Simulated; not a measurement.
## TlBr (Fm-3m): converging a phonon calculation

Wanted: convergence of the phonons of TlBr (Fm-3m) against cost.

Calculated with an electronic-structure code; DFT LDA, scalar-relativistic, plane waves, PAW; PAW set soft_1.

## (1) Starting point

It takes space group Fm-3m (No. 225, cubic). Conventional cell: a = 6.424 Å, b = 6.424 Å, c = 6.424 Å, α = 90.00°, β = 90.00°, γ = 90.00°. Nearest to Tl lie 6 Br at 3.21 Å. Nearest to Br lie 6 Tl at 3.21 Å. Farther neighbours and most contacts between anions are not listed.

## (2) Relaxing to small forces for the phonons

Phonons need a cell at rest on their own settings, so the relaxation is repeated with tight tolerances on forces and stress, using the mesh and the filling of the phonon run that follows.

File input.yaml:

```yaml
crystal:
  lattice:
    - [0.0, 3.2119414174, 3.2119414174]
    - [3.2119414174, 0.0, 3.2119414174]
    - [3.2119414174, 3.2119414174, 0.0]
  atoms:
    - { symbol: Tl, position: [0.0, 0.0, 0.0] }
    - { symbol: Br, position: [0.5, 0.5, 0.5] }
kpoints:
  mp_grid: { grid: [8, 8, 8] }
hamiltonian:
  xc: lda
  pseudopotentials: { kind: paw, paw: { folder: soft_1 }, xc_functional: pbe }
scf:
  occupations: { method: fixed }
output:
  forces: true
  stress: true
  eigenvalues: true
relax:
  adjacent_minimum: "off"
  f_tol: 0.001
  max_steps: 60
  cell: { stress_tol: 0.01 }
```

Launch:

```console
dft run input.yaml --threads 4 --pin off --max-ram 10240MiB --backend cpu --events-out ev --progress --plain --runs-dir out
```

Numbers of over 12 decimals in the logs are rounded to 6 here.

The program printed:

```text
Engine: dft, x86_64-unknown-linux-gnu
Pseudopotentials: kind: paw
Pseudopotential: Tl, paw, valence charge 13, recommended cutoff 420 eV (normal), soft_1/Tl.paw
Pseudopotential: Br, paw, valence charge 7, recommended cutoff 420 eV (normal), soft_1/Br.paw
Functional definition: SPW92
  exchange = slater_x
  correlation = pw_c
Crystal: 2 atoms, lattice volume = 66.272 Å³
[...]
--- Relaxed structure (2 steps of the walk, 2 accepted, 1 SCFs on fresh bases) ---
  F+E_penalty+E_count = -13843.50941589 eV   max|allowed force component| = 5.506e-30 eV/Å   (the final SCF, on the basis selected at the relaxed cell)
  cell:  # Å, volume = 66.2006 Å³
    - [0, 3.210781, 3.210781]
    - [3.210781, 0, 3.210781]
    - [3.210781, 3.210781, 0]
  atoms:
    - { symbol: Tl, position: [0, 0, 0] }
    - { symbol: Br, position: [0.5, 0.5, 0.5] }
[key lines of the parts left out:]
SCF converged after 5 iterations
Free energy (F): -13843.509416 eV
Fermi energy:    4.984525 eV
P = ⅓ Tr σ = -0.0080 GPa (-0.080 kbar)
```

It took 0.66 s on 4 threads of AMD EPYC 9R45, shared host; peak memory 0.4 GiB; 2 s of CPU time.

Little changed from the start: no atom moved by 0.005 Å and no cell edge by 0.1 %.

This step gave:

| Item | Value |
| --- | --- |
| pressure | -0.008021 GPa |
| gap on the k-mesh | 1.497 eV |
| volume per atom | 33.10 Å³ |
| direct gap on mesh | 1.497 eV |

The forces vanish by symmetry and the pressure is -0.008 GPa, within the tolerances set. The cell now holds 33.10 Å³/atom.

## (3) Response at finite wavevector

Stability and thermal properties need the whole zone. Linear response on a 4×4×4 q mesh gives force constants as far as a supercell of that size would, and the tensors from the zone-centre run are typed in so that the long-range dipole term is interpolated apart.

File input.yaml:

```yaml
crystal:
  lattice:
    - [0.0, 3.2107813411, 3.2107813411]
    - [3.2107813411, 0.0, 3.2107813411]
    - [3.2107813411, 3.2107813411, 0.0]
  atoms:
    - { symbol: Tl, position: [0.0, 0.0, 0.0] }
    - { symbol: Br, position: [0.5, 0.5, 0.5] }
kpoints:
  mp_grid: { grid: [8, 8, 8] }
hamiltonian:
  xc: lda
  pseudopotentials: { kind: paw, paw: { folder: soft_1 }, xc_functional: pbe }
scf:
  occupations: { method: fixed }
output:
  eigenvalues: true
phonons:
  method: dfpt
  qmesh: [4, 4, 4]
  temperatures: { t_max: 1000, t_step: 50 }
  qpath:
    path:
      - [[0.0, 0.0, 0.0], [0.5, 0.0, 0.5], [0.625, 0.25, 0.625]]
      - [[0.375, 0.375, 0.75], [0.0, 0.0, 0.0], [0.5, 0.5, 0.5], [0.5, 0.25, 0.75], [0.5, 0.0, 0.5]]
    npoints: 10
  non_analytic_term:
    high_frequency_dielectric_tensor: [[6.0029, 0.0, 0.0], [0.0, 6.0029, 0.0], [0.0, 0.0, 6.0029]]
    born_effective_charges:
      - { species: Tl, tensor: [[1.9898, 0.0, 0.0], [0.0, 1.9898, 0.0], [0.0, 0.0, 1.9898]] }
      - { species: Br, tensor: [[-1.9898, 0.0, 0.0], [0.0, -1.9898, 0.0], [0.0, 0.0, -1.9898]] }
    source: "zone-centre run at this cell"
```

The program printed:

```text
[...]
Crystal: 2 atoms, lattice volume = 66.201 Å³
Basis set: ecut = 420 eV, 1291 PW (Γ), exchange–correlation on 64×64×64 points (8 copies of the dense FFT grid, shifted against one another)
Bands: 14, of which v1, the nominal top of the filled ones, is band 10 counted from 1 (9 counted from 0)
Symmetry: 48 space group operations
k-points: 29 of 512
[...]
SCF iter   1: F=—  HF=-13843.962531 eV  |F-HF|=—  |Δ(HF+E_count)|=         —  Δρ=2.90e-2  dr2=1.18e0  ethr=3.10e-3  ⟨swp⟩=4.1  Hψ=1813  notcnv=0  defer=22
[...]
SCF iter   9: F=-13843.509417 eV  HF=-13843.509417 eV  |F-HF|=7.28e-12  |Δ(HF+E_count)|=  2.36e-11  Δρ=5.26e-8  dr2=1.86e-12  ethr=1.00e-12  ⟨swp⟩=6.3  Hψ=2181  notcnv=0
SCF 1 converged in 9 iterations: F = -13843.509417 eV  dr2 = 1.86e-12
[...]
NSCF: frozen V_eff on 29 k-points
[...]
DFPT response loops at q = (0, 0, 0) (fractional): preconditioner auto → none (the input reference at scf.mixing.eps_inf says where Resta's filter doesn't serve); β = 0.50; Broyden in place of MSR1
[...]
SCF converged after 9 iterations
Free energy (F): -13843.509417 eV
[...]
Internal energy: -13843.509417 eV  (E = F + TS)
E sigma→0 (E₀):  -13843.509417 eV
Fermi energy:    4.984526 eV
[...]
--- Band table (eV; the first three rows and the last of 29) ---
  k-point 0: bands = [... 6 lower, 0.3558, 2.7832, 2.7832, 2.7832, 11.1786, 11.1786, 11.1786, 12.6976]
  k-point 1: bands = [... 6 lower, 0.0696, 2.8149, 2.8149, 3.1327, 9.9392, 10.5794, 10.5794, 12.5233]
  k-point 2: bands = [... 6 lower, -0.4516, 2.8961, 2.8961, 3.8444, 8.3237, 9.6349, 9.6349, 12.5173]
  k-point 28: bands = [... 6 lower, -0.0435, 1.5718, 1.5718, 3.8781, 8.4858, 9.8193, 9.8193, 13.7535]
--- Phonons (Γ-DFPT): 2 representative perturbations + reference (Σ response iterations 5) ---
  ASR residual: 1.643e-4 → 0.000e0 eV/Å²; symmetrization residual: 1.362e-5 eV/Å²
  ASR residual per site (eV/Å²): 1.64e-4 3.70e-5
  Γ frequencies (cm⁻¹): 0.00 0.00 0.00 67.57 67.57 67.57
--- Phonons (arbitrary-q DFPT): 8 irreducible q on the 4×4×4 mesh ---
  q = [0.0000, 0.0000, 0.0000] (star 1, of the zone-centre solve; hermiticity 2.82e-5, symmetrization 6.25e-12): -0.00 -0.00 0.00 67.57 67.57 67.57
  q = [0.0000, 0.0000, 0.2500] (star 8, 2 solved perturbations on 288 of 512 k-point pairs; hermiticity 9.64e-6, symmetrization 1.90e-12): 29.65 29.65 43.67 78.65 78.65 112.84
[...]
q = [0.0000, 0.2500, 0.2500] (star 6, 4 solved perturbations in 528 linear systems a pass and spin channel, the states on 164 of 512 k-point pairs; hermiticity 1.75e-5, symmetrization 4.91e-13): 12.29 12.29 55.73 69.43 69.43 96.19
[...]
sum rule: each row above includes the acoustic sum rule's correction from the zone centre's row sums; it moved no ω² by more than (0.47 cm⁻¹)²
  mesh force constants: q→R imaginary residual 4.06e-18; ASR residual 1.643e-4 → 0.000e0 eV/Å²; symmetrization residual 1.776e-15 eV/Å²
  interpolated dispersion: 63 rows × 6 modes
  density of states and harmonic sums: on the 20×20×20 q-mesh, interpolated from the force constants of a 4×4×4 supercell (with the dipole–dipole term of supplied tensors)
  largest difference from the sums on the solved wave vectors: F 7.17e-3 eV, S 1.12e-5 and C_V 4.01e-6 eV/K
  zero-point energy: 0.022117 eV/cell   skipped modes (ω ≤ 0): 3   left out of the sums: 6.25e-5 of the cell's modes: C_V's classical limit lies that fraction below 3 k_B per atom; for a crystal, a wire or a layer, F and S can be off by more, and a phonons.interpolated_qmesh denser along its periods is the remedy for the sampling
```

It took 30 s on 4 threads; peak memory 1.2 GiB; 1.9 min of CPU time.

The column dr2 measures how far the density is from self-consistency, as an energy; F and HF (Harris–Foulkes) agree once it is small.

Numbers from this step:

```
sum-rule residual before enforcement                    : 1.64e-4 eV/Å²
lowest frequency on the path                            : 0 cm⁻¹
point group                                             : m-3m
highest frequency on the path or at a solved wavevector : 114.5 cm⁻¹
mean frequency                                          : 59.5 cm⁻¹
Debye temperature (second moment)                       : 121 K
logarithmic mean frequency                              : 52.5 cm⁻¹
highest optical mode at the zone centre (no LO-TO term) : 67.57 cm⁻¹
lowest optical zone-centre mode                         : 67.57 cm⁻¹
lowest mode on the q mesh (acoustic modes at Γ apart)   : 12.29 cm⁻¹
zero-point energy per atom                              : 11.06 meV
heat capacity at 300 K                                  : 24.74 J/(mol atoms K)
vibrational entropy at 300 K                            : 59.47 J/(mol atoms K)
```

Frequencies (cm⁻¹) solved at each irreducible wavevector; negative means imaginary. Frequencies by wavevector, by row:

```csv
q in reciprocal lattice units,star,mode 1,mode 2,mode 3,mode 4,mode 5,mode 6
0 0 0,1,0,0,0,67.6,67.6,67.6
0 0 0.25,8,29.6,29.6,43.7,78.7,78.7,112.8
0 0 -0.5,4,39.2,39.2,68.1,86.8,86.8,105
0 0.25 0.25,6,12.3,12.3,55.7,69.4,69.4,96.2
0 0.25 -0.5,24,32.8,37.5,46.4,77.5,79.2,92.4
0 0.25 -0.25,12,18.6,38.7,61,70.1,85.1,100.2
0 -0.5 -0.5,3,14.1,14.1,20.4,64.3,67.1,67.1
0.25 -0.5 -0.25,6,20.3,20.3,49.6,67.2,67.2,91.4
```

Interpolated from a 4×4×4 q mesh, with the LO-TO term (at Γ the limit along the path; where Γ stands inside the path, tables give the limit on arrival). Phonon branches along the path, in cm⁻¹:

```csv
point,branch 1,branch 2,branch 3,branch 4,branch 5,branch 6
Γ,0,0,0,68,68,114
halfway,12,12,56,69,69,96
X,14,14,20,64,67,67
halfway,22,23,27,65,69,75
U,26,33,44,67,75,88
jump to K,26,33,44,67,75,88
halfway,16,36,53,72,83,107
Γ,0,0,0,68,68,114
halfway,30,30,44,79,79,113
L,39,39,68,87,87,105
halfway,36,37,54,80,81,98
W,20,20,50,67,67,91
halfway,18,24,37,66,69,81
X,14,14,20,64,67,67
```

The phonon branches as a text plot (rows in cm⁻¹):

```
    112 |****                    **************
    107 |                       *              ***
    103 |    **                *                  ****
     98 |      *            ***                       **
     93 |                  *                            ****
     88 |       *        **                     ****        *
     83 |                   *****            ***    **       *
     79 |        *      *  *     *          *         **      *
     74 |         **   * **     ****      **            *
     69 |***********************  ********       **      ********
     64 |           *****                      **  *        *****
     60 |                   ****                    **
     55 |      **               *             *       *
     50 |    **  *         *                 *         *****
     45 |                 *      *          *               *
     41 |   *     **     *  ***                 *****        *
     36 |               *  *   ** **       *  **     ***
     31 |                **      *          **          *     *
     26 |  *        *  *****      ***     **
     21 |            ***    ***     *    **              ********
     17 | *      **** *        ***       *                  *****
     12 |   *****    *            ****  *
      7 | **                         *  *
      2 |*                            **
         Γ           X  U|K            Γ         L        W     X
```

Symmetry leaves 8 wavevectors to solve. The lowest mode among them, the acoustic zeros apart, lies at q = (0, 0.25, 0.25) and is real, 12.3 cm⁻¹.

## (4) Another q mesh, q mesh 2×2×2

The q mesh is changed to 2×2×2, to see how far the force constants must reach.

Changes to input.yaml since step 3:

```diff
@@ -19,3 +19,3 @@
   method: dfpt
-  qmesh: [4, 4, 4]
+  qmesh: [2, 2, 2]
   temperatures: { t_max: 1000, t_step: 50 }
```

The program printed:

```text
[...]
Crystal: 2 atoms, lattice volume = 66.201 Å³
Basis set: ecut = 420 eV, 1291 PW (Γ), exchange–correlation on 64×64×64 points (8 copies of the dense FFT grid, shifted against one another)
Bands: 14, of which v1, the nominal top of the filled ones, is band 10 counted from 1 (9 counted from 0)
Symmetry: 48 space group operations
k-points: 29 of 512
[...]
SCF iter   1: F=—  HF=-13843.962531 eV  |F-HF|=—  |Δ(HF+E_count)|=         —  Δρ=2.90e-2  dr2=1.18e0  ethr=3.10e-3  ⟨swp⟩=4.1  Hψ=1813  notcnv=0  defer=22
[...]
SCF iter   9: F=-13843.509417 eV  HF=-13843.509417 eV  |F-HF|=7.28e-12  |Δ(HF+E_count)|=  2.36e-11  Δρ=5.26e-8  dr2=1.86e-12  ethr=1.00e-12  ⟨swp⟩=6.3  Hψ=2181  notcnv=0
SCF 1 converged in 9 iterations: F = -13843.509417 eV  dr2 = 1.86e-12
[...]
SCF converged after 9 iterations
Free energy (F): -13843.509417 eV
[...]
Internal energy: -13843.509417 eV  (E = F + TS)
E sigma→0 (E₀):  -13843.509417 eV
Fermi energy:    4.984526 eV
[...]
--- Band table (eV; the first three rows and the last of 29) ---
  k-point 0: bands = [... 6 lower, 0.3558, 2.7832, 2.7832, 2.7832, 11.1786, 11.1786, 11.1786, 12.6976]
  k-point 1: bands = [... 6 lower, 0.0696, 2.8149, 2.8149, 3.1327, 9.9392, 10.5794, 10.5794, 12.5233]
  k-point 2: bands = [... 6 lower, -0.4516, 2.8961, 2.8961, 3.8444, 8.3237, 9.6349, 9.6349, 12.5173]
  k-point 28: bands = [... 6 lower, -0.0435, 1.5718, 1.5718, 3.8781, 8.4858, 9.8193, 9.8193, 13.7535]
[...]
ASR residual: 1.643e-4 → 0.000e0 eV/Å²; symmetrization residual: 1.362e-5 eV/Å²
  ASR residual per site (eV/Å²): 1.64e-4 3.70e-5
  Γ frequencies (cm⁻¹): 0.00 0.00 0.00 67.57 67.57 67.57
--- Phonons (arbitrary-q DFPT): 3 irreducible q on the 2×2×2 mesh ---
[...]
interpolated dispersion: 63 rows × 6 modes
[...]
```

Wall time 5.5 s (4 threads); peak memory 0.68 GiB.

This step gave:

```
mean frequency                                        : 59.9 cm⁻¹
Debye temperature (second moment)                     : 120 K
logarithmic mean frequency                            : 54.6 cm⁻¹
lowest mode on the q mesh (acoustic modes at Γ apart) : 14.12 cm⁻¹
zero-point energy per atom                            : 11.13 meV
vibrational entropy at 300 K                          : 58.46 J/(mol atoms K)
```

Frequencies (cm⁻¹) solved at each irreducible wavevector; negative means imaginary. Frequencies by wavevector, by row:

```csv
q in reciprocal lattice units,star,mode 1,mode 2,mode 3,mode 4,mode 5,mode 6
0 0 0,1,0,0,0,67.6,67.6,67.6
0 0 -0.5,4,39.2,39.2,68.1,86.8,86.8,105
0 -0.5 -0.5,3,14.1,14.1,20.4,64.3,67.1,67.1
```

Interpolated from a 2×2×2 q mesh, with the LO-TO term (at Γ the limit along the path; where Γ stands inside the path, tables give the limit on arrival). The phonon branches at the labelled points (cm⁻¹):

```csv
point,branch 1,branch 2,branch 3,branch 4,branch 5,branch 6
Γ,0,0,0,68,68,114
halfway,26,26,50,77,77,92
X,14,14,20,64,67,67
halfway,20,25,27,67,68,70
U,28,32,45,71,73,76
jump to K,28,32,45,71,73,76
halfway,32,35,51,74,83,104
Γ,0,0,0,68,68,114
halfway,32,32,46,76,76,111
L,39,39,68,87,87,105
halfway,36,38,58,78,80,90
W,30,30,45,71,74,74
halfway,23,27,34,69,69,71
X,14,14,20,64,67,67
```

The phonon branches as a text plot (rows in cm⁻¹):

```
    112 |***                      ***********
    107 |   *                    *           *****
    103 |    **                 *                 **
     98 |                      *                    *
     93 |      *             **                      *
     88 |                   *                   ***   *
     83 |                   *****             **   *** *
     79 |      **          *     *           *       ****
     74 |   *** **      ************       **          *******
     69 |***     **********       *********     ***       *******
     64 |         ******                       *   **          **
     60 |                    **               *      **
     55 |       *          **  *             *         *
     50 |      * *              *                       *
     45 |    **           *      *          *            ***
     41 |         **     *                     ********     *
     36 |   *           *  ****** **       * **     *****    *
     31 |                ***    **        * *           *******
     26 |  * *****  *  ****      ****      *                ***
     21 |   *     ** ****         ***    **                   ***
     17 |  *        * *             *    *                     **
     12 | *          *               *  *
      7 | *                          *  *
      2 |*                            **
         Γ           X  U|K            Γ         L        W     X
```

The mean frequency is 59.9 cm⁻¹, +0.4 cm⁻¹ against the base run.

The highest branch reaches 114 cm⁻¹ on this path, at Γ. No branch goes imaginary on this path.

## (5) Another q mesh, k-mesh 9×9×9, q mesh 3×3×3

The q mesh is changed to 3×3×3, to see how far the force constants must reach; the k mesh is 9×9×9, against 8×8×8 in the base run, so that the q mesh divides it.

Changes to input.yaml since step 4:

```diff
@@ -9,3 +9,3 @@
 kpoints:
-  mp_grid: { grid: [8, 8, 8] }
+  mp_grid: { grid: [9, 9, 9] }
 hamiltonian:
@@ -19,3 +19,3 @@
   method: dfpt
-  qmesh: [2, 2, 2]
+  qmesh: [3, 3, 3]
   temperatures: { t_max: 1000, t_step: 50 }
```

The program printed:

```text
[...]
Crystal: 2 atoms, lattice volume = 66.201 Å³
Basis set: ecut = 420 eV, 1291 PW (Γ), exchange–correlation on 64×64×64 points (8 copies of the dense FFT grid, shifted against one another)
Bands: 14, of which v1, the nominal top of the filled ones, is band 10 counted from 1 (9 counted from 0)
Symmetry: 48 space group operations
k-points: 35 of 729
[...]
interpolated dispersion: 63 rows × 6 modes
[...]
zero-point energy: 0.021915 eV/cell   skipped modes (ω ≤ 0): 26, of them read as no rigid motion or as one in doubt: 23 (6.842e-2 modes/cell left out, lowest -23.71 cm⁻¹)   left out of the sums: 1.15e-2 of the cell's modes: C_V's classical limit lies that fraction below 3 k_B per atom; for a crystal, a wire or a layer, F and S can be off by more, and a phonons.interpolated_qmesh denser along its periods is the remedy for the sampling
[key lines of the parts left out:]
SCF converged after 9 iterations
Free energy (F): -13843.509474 eV
Fermi energy:    4.883494 eV
```

Elapsed: 18 s, on 4 threads; peak memory 1.1 GiB.

## (6) Another q mesh, k-mesh 12×12×12, q mesh 6×6×6

The q mesh is changed to 6×6×6, to see how far the force constants must reach; the k mesh is 12×12×12, against 8×8×8 in the base run, so that the q mesh divides it.

Changes to input.yaml since step 5:

```diff
@@ -9,3 +9,3 @@
 kpoints:
-  mp_grid: { grid: [9, 9, 9] }
+  mp_grid: { grid: [12, 12, 12] }
 hamiltonian:
@@ -19,3 +19,3 @@
   method: dfpt
-  qmesh: [3, 3, 3]
+  qmesh: [6, 6, 6]
   temperatures: { t_max: 1000, t_step: 50 }
```

The program printed:

```text
[...]
Crystal: 2 atoms, lattice volume = 66.201 Å³
Basis set: ecut = 420 eV, 1291 PW (Γ), exchange–correlation on 64×64×64 points (8 copies of the dense FFT grid, shifted against one another)
Bands: 14, of which v1, the nominal top of the filled ones, is band 10 counted from 1 (9 counted from 0)
Symmetry: 48 space group operations
k-points: 72 of 1728
[...]
k-point 71: bands = [... 6 lower, -0.0436, 1.5718, 1.5718, 3.8781, 8.4858, 9.8193, 9.8193, 13.7535]
[...]
ASR residual: 1.456e-4 → 0.000e0 eV/Å²; symmetrization residual: 7.199e-6 eV/Å²
  ASR residual per site (eV/Å²): 1.46e-4 5.01e-5
  Γ frequencies (cm⁻¹): 0.00 0.00 0.00 67.61 67.61 67.61
--- Phonons (arbitrary-q DFPT): 16 irreducible q on the 6×6×6 mesh ---
[...]
interpolated dispersion: 63 rows × 6 modes
[...]
[key lines of the parts left out:]
SCF converged after 9 iterations
Free energy (F): -13843.509449 eV
Fermi energy:    4.984488 eV
```

Wall time 4.6 min (4 threads); peak memory 3.1 GiB; 18 min of CPU time.

The mean frequency is 59.4 cm⁻¹, -0.1 cm⁻¹ against the base run, whose k mesh differs too.

(Part 1 of 3 ends here.)

[Logs are printed without paths, hosts, clocks, repeated set-up lines and the standing remarks that a program may print on its own settings, such as how far it seeks lower states.]

[Hosts, paths, dates, database ids (printed as entryN), source tags and the programs' standing remarks are cut or masked in the printed files.]
